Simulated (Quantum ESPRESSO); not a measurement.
# Collinear magnetic orders of Nd2SeO2 with Quantum ESPRESSO

Wanted: the moments of Nd2SeO2 and the energy of each order that was tried.

Program: Quantum ESPRESSO 7.5. Level of theory: PBE with U = 6 eV on Nd f (atomic projectors); plane waves with SSSP 1.3 efficiency PBE potentials, no spin-orbit coupling. Results are calculated unless marked as measured.

Report form: the programs' logs are mostly left out.

## Step 1: Set-up

Symmetry: P-3m1, No. 164, trigonal system. Conventional cell: a = 3.975 Å, b = 3.975 Å, c = 6.985 Å, α = 90.00°, β = 90.00°, γ = 120.00°. Nearest to Nd lie 4 O at 2.31 to 2.38 Å and 3 Se at 3.06 Å. Se has 6 Nd at 3.06 Å nearest. Nearest to O lie 4 Nd at 2.31 to 2.38 Å. Farther neighbours and most contacts between anions are not listed.

As a file:

```cif
data_structure
_symmetry_space_group_name_H-M 'P 1'
_symmetry_Int_Tables_number 1
_cell_length_a 3.9750
_cell_length_b 3.9750
_cell_length_c 6.9850
_cell_angle_alpha 90.000
_cell_angle_beta 90.000
_cell_angle_gamma 120.000
_cell_volume 95.58
loop_
_atom_site_label
_atom_site_type_symbol
_atom_site_fract_x
_atom_site_fract_y
_atom_site_fract_z
_atom_site_occupancy
Nd1 Nd 0.33333 0.66667 0.29000 1
Nd2 Nd 0.66667 0.33333 0.71000 1
Se3 Se 0.00000 0.00000 0.00000 1
O4 O 0.33333 0.66667 0.62000 1
O5 O 0.66667 0.33333 0.38000 1
```

The cell comes from the Crystallography Open Database.

## Step 2: Run 1 (ferro ++)

The signs are those of the starting moments on the seeded atoms, the atoms that are given a moment.

File pw.in:

```
&CONTROL
  calculation = 'scf'
  prefix = 'pwscf'
  outdir = './tmp'
  pseudo_dir = './pseudo'
  disk_io = 'nowf'
/
&SYSTEM
  ibrav = 0
  nat = 5
  ntyp = 3
  ecutwfc = 55
  ecutrho = 440
  nbnd = 51
  occupations = 'smearing'
  smearing = 'fd'
  degauss = 0.00734986
  nspin = 2
  starting_magnetization(1) = 0.2143
  starting_magnetization(2) = 0
  starting_magnetization(3) = 0
/
&ELECTRONS
  conv_thr = 1d-08
  electron_maxstep = 150
  mixing_beta = 0.5
  mixing_ndim = 12
/
ATOMIC_SPECIES
Nd    144.2420 Nd.paw.z_14.atompaw.wentzcovitch.v1.2.upf
Se     78.9710 Se_pbe_v1.uspp.F.UPF
O      15.9990 O.pbe-n-kjpaw_psl.0.1.UPF
CELL_PARAMETERS angstrom
   3.9750000000    0.0000000000    0.0000000000
  -1.9875000000    3.4424509800    0.0000000000
   0.0000000000    0.0000000000    6.9850000000
ATOMIC_POSITIONS crystal
Nd      0.3333333333    0.6666666667    0.2900000000
Nd      0.6666666667    0.3333333333    0.7100000000
Se      0.0000000000    0.0000000000    0.0000000000
O       0.3333333333    0.6666666667    0.6200000000
O       0.6666666667    0.3333333333    0.3800000000
K_POINTS automatic
6 6 6 0 0 0
HUBBARD {atomic}
U Nd-4f 6.0000
```

Run with:

```sh
> OMP_NUM_THREADS=1 mpirun -n 4 pw.x -nk 4 -in pw.in > pw.out
```

The job ended after 5.6 min (4 MPI ranks of Arm Neoverse V1, shared host; peak memory 1.7 GiB).

Spin moment in the atom's sphere by atom:

```
atom  spin moment in the atom's sphere (μB)
 Nd1                                   2.98
 Nd2                                   2.98
 Se3                                  -0.18
  O4                                  -0.07
  O5                                  -0.07
```

This step gave:

| Item | Value |
| --- | --- |
| smearing term TS | 0.2199 eV |
| magnetization | 6.003 μB |
| absolute magnetization | 6.704 μB |
| final state | ferromagnetic |

Spin density in the ac plane at fractional y = 0.333, with atoms of Nd and O within 0.2 Å of it.

Ten even steps from '_' (-0.1 e/Å³) to '@' (4.2 e/Å³), each cell a mean:
```
____________________________
____________________________
____________________________
____________________________
________________..--::______
______________::==**++::____
______________--##@@%%==..__
______________::**%%**--..__
______________..::==::..____
__________________..________
____________________________
____________________________
____________________________
____________________________
____________________________
____________________________
____________________________
____________________________
____________________________
____________________________
____________________________
____________________________
____________________________
____________________________
```
Columns run along a (4.0 Å), rows up along c (7.0 Å). Atoms in or near the plane, at fractional coordinates: Nd at (0.67, 0.71), O at (0.67, 0.38).

Valence density in the ac plane at fractional y = 0.333, with atoms of Nd and O within 0.2 Å of it. It is the smooth field of the valence electrons, not physical close to the nuclei.

Ten even steps from '0' (0.0 e/Å³) to '9' (6.3 e/Å³), each cell a mean:
```
00000000000000
00000000000000
00000000000000
00000000111000
00000002343210
00000014676420
00000025787520
00000024777520
00000012454310
00000001222100
00000000010000
00000000010000
00000001232100
00000002586200
00000003899410
00000002697300
00000001232100
00000000000000
00000000000000
00000000000000
00000000000000
00000000000000
00000000000000
00000000000000
```
Columns run along a (4.0 Å), rows up along c (7.0 Å). Atoms in or near the plane, at fractional coordinates: Nd at (0.67, 0.71), O at (0.67, 0.38).

## Step 3: Start 2: antiferro +−

Changes to pw.in since step 2:

```diff
@@ -10,6 +10,6 @@
   nat = 5
-  ntyp = 3
+  ntyp = 4
   ecutwfc = 55
   ecutrho = 440
-  nbnd = 51
+  nbnd = 48
   occupations = 'smearing'
@@ -19,4 +19,5 @@
   starting_magnetization(1) = 0.2143
-  starting_magnetization(2) = 0
+  starting_magnetization(2) = -0.2143
   starting_magnetization(3) = 0
+  starting_magnetization(4) = 0
 /
@@ -29,3 +30,4 @@
 ATOMIC_SPECIES
-Nd    144.2420 Nd.paw.z_14.atompaw.wentzcovitch.v1.2.upf
+Nd1   144.2420 Nd.paw.z_14.atompaw.wentzcovitch.v1.2.upf
+Nd2   144.2420 Nd.paw.z_14.atompaw.wentzcovitch.v1.2.upf
 Se     78.9710 Se_pbe_v1.uspp.F.UPF
@@ -37,4 +39,4 @@
 ATOMIC_POSITIONS crystal
-Nd      0.3333333333    0.6666666667    0.2900000000
-Nd      0.6666666667    0.3333333333    0.7100000000
+Nd1     0.3333333333    0.6666666667    0.2900000000
+Nd2     0.6666666667    0.3333333333    0.7100000000
 Se      0.0000000000    0.0000000000    0.0000000000
@@ -45,2 +47,3 @@
 HUBBARD {atomic}
-U Nd-4f 6.0000
+U Nd1-4f 6.0000
+U Nd2-4f 6.0000
```

Wall time 21 min (4 MPI ranks); peak memory 1.7 GiB.

Spin moment in the atom's sphere by atom:

```csv
atom,spin moment in the atom's sphere (μB)
Nd1,2.93
Nd2,-2.87
Se3,-0.02
O4,0.00
O5,-0.05
```

This step gave:

```
smearing term TS       : 0.1426 eV
magnetization          : 0.018 μB
absolute magnetization : 6.292 μB
final state            : antiferromagnetic
```

Spin density in the ac plane at fractional y = 0.333, with atoms of Nd and O within 0.2 Å of it.

Ten even steps from '0' (-4.1 e/Å³) to '9' (0.0 e/Å³), each cell a mean:
```
99999999999999
99999999999999
99999999999999
99999999999999
99999999878999
99999998534899
99999997202699
99999998413799
99999999766899
99999999999999
99999999999999
99999999999999
99999999999999
99999999999999
99999999999999
99999999999999
99999999999999
99999999999999
99999999999999
99999999999999
99999999999999
99999999999999
99999999999999
99999999999999
```
Columns run along a (4.0 Å), rows up along c (7.0 Å). Atoms in or near the plane, at fractional coordinates: Nd at (0.67, 0.71), O at (0.67, 0.38).

Valence density in the ac plane at fractional y = 0.333, with atoms of Nd and O within 0.2 Å of it. It is the smooth field of the valence electrons, not physical close to the nuclei.

Values in e/Å³, 24 rows by 14 columns, each cell a mean:
```
0.2 0.3 0.3 0.3 0.2 0.2 0.1 0.1 0.1 0.0 0.1 0.1 0.1 0.2
0.2 0.2 0.3 0.2 0.2 0.2 0.1 0.1 0.1 0.1 0.1 0.1 0.1 0.1
0.1 0.2 0.2 0.2 0.2 0.1 0.1 0.2 0.3 0.3 0.3 0.2 0.1 0.1
0.1 0.1 0.1 0.1 0.1 0.1 0.3 0.6 0.9 1.0 0.9 0.6 0.3 0.2
0.1 0.1 0.1 0.1 0.1 0.2 0.5 1.4 2.4 2.6 2.5 1.6 0.6 0.2
0.1 0.1 0.1 0.1 0.1 0.3 0.9 2.2 3.9 4.5 4.1 2.5 1.1 0.4
0.2 0.1 0.1 0.1 0.2 0.4 1.3 3.0 4.6 5.2 4.8 3.3 1.5 0.5
0.2 0.1 0.2 0.1 0.2 0.4 1.1 2.6 4.3 5.0 4.6 2.9 1.3 0.5
0.2 0.2 0.2 0.2 0.2 0.3 0.7 1.7 3.1 3.5 3.2 2.0 0.8 0.3
0.1 0.2 0.2 0.2 0.1 0.2 0.3 0.8 1.3 1.5 1.4 0.9 0.4 0.2
0.1 0.1 0.1 0.1 0.1 0.1 0.2 0.3 0.5 0.6 0.5 0.4 0.2 0.1
0.1 0.1 0.1 0.1 0.1 0.1 0.2 0.3 0.5 0.7 0.6 0.4 0.2 0.1
0.1 0.1 0.1 0.1 0.1 0.1 0.3 0.7 1.4 2.0 1.6 0.8 0.3 0.1
0.1 0.1 0.1 0.1 0.1 0.2 0.5 1.4 3.7 5.2 4.2 1.8 0.6 0.2
0.2 0.2 0.2 0.2 0.1 0.2 0.6 2.1 5.3 6.3 5.7 2.6 0.7 0.3
0.2 0.2 0.3 0.3 0.2 0.2 0.5 1.7 4.3 5.9 4.9 2.1 0.6 0.3
0.2 0.3 0.4 0.3 0.2 0.2 0.3 0.8 1.7 2.4 1.9 0.9 0.4 0.2
0.2 0.3 0.4 0.3 0.2 0.2 0.2 0.3 0.5 0.6 0.5 0.3 0.2 0.2
0.2 0.2 0.3 0.2 0.2 0.1 0.1 0.1 0.2 0.2 0.2 0.1 0.1 0.1
0.1 0.2 0.2 0.2 0.1 0.1 0.1 0.1 0.1 0.1 0.1 0.1 0.1 0.1
0.1 0.2 0.2 0.2 0.1 0.1 0.1 0.0 0.0 0.0 0.0 0.0 0.1 0.1
0.2 0.2 0.3 0.2 0.2 0.1 0.1 0.1 0.0 0.0 0.0 0.0 0.1 0.1
0.2 0.3 0.3 0.3 0.2 0.2 0.1 0.1 0.0 0.0 0.0 0.1 0.1 0.1
0.2 0.3 0.4 0.3 0.3 0.2 0.1 0.1 0.0 0.0 0.0 0.1 0.1 0.2
```
Columns run along a (4.0 Å), rows up along c (7.0 Å). Atoms in or near the plane, at fractional coordinates: Nd at (0.67, 0.71), O at (0.67, 0.38).

## Step 4: Run 3, typed as no spin polarisation

File pw.in:

```
&CONTROL
  calculation = 'scf'
  prefix = 'pwscf'
  outdir = './tmp'
  pseudo_dir = './pseudo'
  disk_io = 'nowf'
/
&SYSTEM
  ibrav = 0
  nat = 5
  ntyp = 3
  ecutwfc = 55
  ecutrho = 440
  nbnd = 48
  occupations = 'smearing'
  smearing = 'fd'
  degauss = 0.00734986
/
&ELECTRONS
  conv_thr = 1d-08
  electron_maxstep = 150
  mixing_beta = 0.5
  mixing_ndim = 12
/
ATOMIC_SPECIES
Nd    144.2420 Nd.paw.z_14.atompaw.wentzcovitch.v1.2.upf
Se     78.9710 Se_pbe_v1.uspp.F.UPF
O      15.9990 O.pbe-n-kjpaw_psl.0.1.UPF
CELL_PARAMETERS angstrom
   3.9750000000    0.0000000000    0.0000000000
  -1.9875000000    3.4424509800    0.0000000000
   0.0000000000    0.0000000000    6.9850000000
ATOMIC_POSITIONS crystal
Nd      0.3333333333    0.6666666667    0.2900000000
Nd      0.6666666667    0.3333333333    0.7100000000
Se      0.0000000000    0.0000000000    0.0000000000
O       0.3333333333    0.6666666667    0.6200000000
O       0.6666666667    0.3333333333    0.3800000000
K_POINTS automatic
6 6 6 0 0 0
HUBBARD {atomic}
U Nd-4f 6.0000
```

Elapsed: 4.9 min, on 4 MPI ranks; peak memory 1.5 GiB.

This step gave:

```
smearing term TS : 0.3311 eV
final state      : non-magnetic (no spin polarisation)
```

## Step 5: Ranking

An order is kept where moments of 0.15 μB or more survive with the typed signs; meshes match where a doubled cell samples the same k points as the first cell.

Orders:

```
               start        final state  typed order kept  energy over the lowest (meV a seeded atom)  largest site moment (μB)  net moment (μB a cell of the first run)  mesh matched  CPU time (s)
            ferro ++      ferromagnetic               yes                                       502.4                     2.979                                    6.003           yes          1344
        antiferro +-  antiferromagnetic               yes                                           0                     2.935                                  0.01819           yes          4923
no spin polarisation       non-magnetic                 -                                        3825                         0                                        0           yes          1183
```

## Step 6: Fillings of the first corrected shells

| start | type | spin | occupation numbers |
| --- | --- | --- | --- |
| ferro ++ | Nd | up | 0.011 0.011 0.018 0.590 0.590 0.997 0.999 |
| ferro ++ | Nd | down | 0.008 0.008 0.009 0.009 0.011 0.011 0.021 |
| ferro ++ | Nd | up | 0.011 0.011 0.018 0.590 0.590 0.997 0.999 |
| ferro ++ | Nd | down | 0.008 0.008 0.009 0.009 0.011 0.011 0.021 |
| antiferro +- | Nd1 | up | 0.015 0.015 0.029 0.504 0.602 0.999 0.999 |
| antiferro +- | Nd1 | down | 0.008 0.008 0.008 0.008 0.012 0.012 0.023 |
| antiferro +- | Nd2 | up | 0.009 0.009 0.010 0.010 0.012 0.012 0.023 |
| antiferro +- | Nd2 | down | 0.011 0.014 0.014 0.021 0.997 1.000 1.000 |

## Step 7: What came out

* moments, largest by run: 2.98, 2.93, 0 μB
* spread of the energies of the runs with moments: 502 meV a seeded atom

What this shows: Under a U these runs seem to end in unlike orbital states: the fillings of their corrected shells differ, or their energies lie too far apart for exchange alone. The differences are then no exchange energies, and the ranking says little of the magnetic order. Seeding all runs from one set of occupation matrices is the usual remedy. Open 4f shells have many stationary orbital fillings, so the state need not be the lowest, and spin-only moments miss the orbital part. Energies are free energies at an electronic temperature of 1160 K, which lowers moments and differences where the moments are itinerant.

[Logs and program files are shortened in this print: banners, set-up blocks, solver, clock and traceback lines can be left out without a mark of their own.]

[Logs are printed without paths, hosts, clocks, repeated set-up lines and the standing remarks that a program may print on its own settings, such as how far it seeks lower states.]

[Hosts, paths, dates, database ids (printed as entryN), source tags and the programs' standing remarks are cut or masked in the printed files.]

[Where a cell is said to come from a database of computed structures, the database is the Materials Project.]
